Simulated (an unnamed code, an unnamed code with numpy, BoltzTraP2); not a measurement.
# Strain and the band edges of InSe, part 2 of 2

Aim: how do the band edges of InSe move and split under small strains? The cell was relaxed beforehand at this level; its volume lies 1.1 % under that of the starting entry.

unnamed code; DFT PBEsol, scalar-relativistic, plane waves, PAW.

So far. Step 5 (Strained cell: uniform, -0.5 %): The pressure is 0.65 GPa.

## (10) Strained cell: along z, +0.5 %

A stretch along z gives the potentials and stresses for that axis.

The cell differs from the one that the last finished run ended in (c 4.564 → 4.584 Å; other edges change by under 0.2 %).

Input file input.yaml:

```yaml
crystal:
  lattice:
    - [5.8745997712, -2.0553099201, -0.0054118442]
    - [5.8745997712, 2.0553099201, -0.0054118442]
    - [-1.6050942201, 0.0, 4.293391132]
  atoms:
    - { symbol: In, position: [0.8858004784, 0.8858004784, 0.0290625216] }
    - { symbol: In, position: [0.1141995216, 0.1141995216, 0.9709374784] }
    - { symbol: Se, position: [0.6547072878, 0.6547072878, 0.6374290765] }
    - { symbol: Se, position: [0.3452927122, 0.3452927122, 0.3625709235] }
kpoints:
  mp_grid: { grid: [6, 6, 6] }
hamiltonian:
  xc: pbesol
scf:
  occupations: { method: gaussian, width: 0.01 }
  n_extra_bands: 7
output:
  forces: true
  stress: true
  eigenvalues: true
  eigenstates:
    kpoints:
      - [-0.390240274, -0.390240274, 0.020565283]
      - [0.0, 0.0, 0.5]
      - [-0.297471586, 0.297471586, 0.5]
      - [-0.266002935, -0.266002935, 0.349301946]
  write_potential: true
  volumetric_format: npy
relax:
  adjacent_minimum: "off"
  f_tol: 0.002
  max_steps: 30
```

The run is started by

```bash
> dft run input.yaml --threads 2 --pin off --max-ram 5120MiB --backend cpu --events-out ev --progress --plain --runs-dir out
```

Run time: 28 s. Hardware: 2 threads of Intel Xeon Platinum 8488C (Sapphire Rapids), shared host; peak memory 0.58 GiB; 54 s of CPU time.

From the run's Fermi level; bands 1 to 29 are filled. Levels at the listed points:

```csv
k1,k2,k3,band 27 (eV),band 28 (eV),band 29 (eV),band 30 (eV),band 31 (eV),band 32 (eV)
-0.3902,-0.3902,0.0206,-1.644,-1.364,-0.9505,0.3209,2.302,3.091
0,0,0.5,-2.146,-1.674,-0.6631,0.4126,1.889,2.946
-0.2975,0.2975,0.5,-2.738,-2.409,-1.43,0.5502,3.059,3.417
-0.266,-0.266,0.3493,-1.833,-1.613,-0.3713,0.669,2.269,3.154
```

## (11) Strained cell: along z, -0.5 %

The cell differs from the one that the last finished run ended in (c 4.584 → 4.544 Å).

input.yaml, as its differences from that of step 10:

```diff
@@ -2,5 +2,5 @@
   lattice:
-    - [5.8745997712, -2.0553099201, -0.0054118442]
-    - [5.8745997712, 2.0553099201, -0.0054118442]
-    - [-1.6050942201, 0.0, 4.293391132]
+    - [5.8745997712, -2.0553099201, -0.005357995]
+    - [5.8745997712, 2.0553099201, -0.005357995]
+    - [-1.6050942201, 0.0, 4.2506708223]
   atoms:
```

Elapsed: 27 s, on 2 threads; peak memory 0.6 GiB.

From the run's Fermi level; bands 1 to 29 are filled. Levels at the listed points:

```csv
k1,k2,k3,band 27 (eV),band 28 (eV),band 29 (eV),band 30 (eV),band 31 (eV),band 32 (eV)
-0.3902,-0.3902,0.0206,-1.646,-1.378,-0.9603,0.2921,2.328,3.087
0,0,0.5,-2.164,-1.67,-0.6416,0.407,1.953,2.954
-0.2975,0.2975,0.5,-2.783,-2.467,-1.439,0.506,3.09,3.481
-0.266,-0.266,0.3493,-1.84,-1.611,-0.3487,0.672,2.261,3.109
```

## (12) Deformation potentials

Levels of different cells share no zero. Differences between bands need none; single edges are taken against the potential at the nuclei and a deep semicore band.

This step: DFT PBEsol, scalar-relativistic, plane waves, PAW (unnamed code with numpy post-processing).

This step gave:

- modulus for uniform scaling (Voigt): 41.1 GPa
- conduction volume potential: -1.894 eV, from the deepest semicore band
- valence volume potential: -2.037 eV, from the deepest semicore band
- longitudinal constants: 113.3, 75.5, 23.3 GPa, along x, y and z of the run's Cartesian frame, ions relaxed
- effective acoustic potentials: 5.09, 2.22 eV, electrons and holes, as the scattering model takes them: the volume part, with a shear part where a uniaxial potential or b and d were obtained; below cubic symmetry the r.m.s. over the strain directions that were run, each counted once
- volume deformation potential of the gap: 0.143 eV, dE_gap/dlnV

Central differences at +-0.005; hydro per unit volume strain; mean over a degenerate set; potential at the nuclei: smooth potential under a Gaussian of 0.2 Å, mean over atoms; neither reference gives absolute potentials. Deformation, by row:

```csv
strain,band,point,kx (Å⁻¹),ky (Å⁻¹),kz (Å⁻¹),"dE/d(strain), from the electrostatic potential at the nuclei (eV)",the same from the deepest semicore band (eV),lowest branch less the mean (eV),highest branch less the mean (eV)
hydro,conduction,"(0.39,0.39,-0.02)",-0.417,0,-0.127,-1.622,-1.894,-,-
hydro,conduction,A,-0.001,0,-0.736,-1.567,-1.839,-,-
hydro,conduction,"(-0.7,-0.3,0.5)",-0.534,-0.619,0.535,-1.814,-2.086,-,-
hydro,valence,"(0.27,0.27,-0.35)",-0.284,0,0.407,-1.765,-2.037,-,-
xx,conduction,"(0.39,0.39,-0.02)",-0.417,0,-0.127,-8.069,-8.471,-,-
xx,conduction,A,-0.001,0,-0.736,4.14,3.738,-,-
xx,conduction,"(-0.7,-0.3,0.5)",-0.534,-0.619,0.535,-10.1,-10.5,-,-
xx,valence,"(0.27,0.27,-0.35)",-0.284,0,0.407,-0.371,-0.773,-,-
yy,conduction,"(0.39,0.39,-0.02)",-0.417,0,-0.127,0.447,0.303,-,-
yy,conduction,A,-0.001,0,-0.736,-9.3,-9.445,-,-
yy,conduction,"(-0.7,-0.3,0.5)",-0.534,-0.619,0.535,0.315,0.17,-,-
yy,valence,"(0.27,0.27,-0.35)",-0.284,0,0.407,-2.489,-2.634,-,-
zz,conduction,"(0.39,0.39,-0.02)",-0.417,0,-0.127,2.705,2.432,-,-
zz,conduction,A,-0.001,0,-0.736,0.4,0.127,-,-
zz,conduction,"(-0.7,-0.3,0.5)",-0.534,-0.619,0.535,4.253,3.98,-,-
zz,valence,"(0.27,0.27,-0.35)",-0.284,0,0.407,-2.425,-2.698,-,-
```

One per cent more volume, by uniform scaling, moves the gap of 0.67 eV by +1 meV.

## (13) Results

| Item | Value |
| --- | --- |
| modulus for uniform scaling (Voigt) | 41.1 GPa |
| conduction volume potential | -1.894 eV, from the deepest semicore band |
| valence volume potential | -2.037 eV, from the deepest semicore band |
| longitudinal constants | 113.3, 75.5, 23.3 GPa, along x, y and z of the run's Cartesian frame, ions relaxed |
| effective acoustic potentials | 5.09, 2.22 eV, electrons and holes, as the scattering model takes them: the volume part, with a shear part where a uniaxial potential or b and d were obtained; below cubic symmetry the r.m.s. over the strain directions that were run, each counted once |
| volume deformation potential of the gap | 0.143 eV, dE_gap/dlnV |

The gap changes by 0.14 eV per unit of uniform volume strain; no pressure coefficient is given, since the simple scheme used here fails for monoclinic and triclinic cells, for very soft cells and where levels near the edge can cross. The gap hardly moves with uniform scaling of the cell. Differences between bands need no reference. Shifts of a single edge depend on the reference, and neither one used here is absolute. Spin–orbit coupling is left out, which can shift and split bands of the heavier elements.

[Launcher and loader lines and one remark on files are left out of these logs.]

[Logs are printed without paths, hosts, clocks, repeated set-up lines and the standing remarks that a program may print on its own settings, such as how far it seeks lower states.]

[Hosts, paths, dates, database ids (printed as entryN), source tags and the programs' standing remarks are cut or masked in the printed files.]
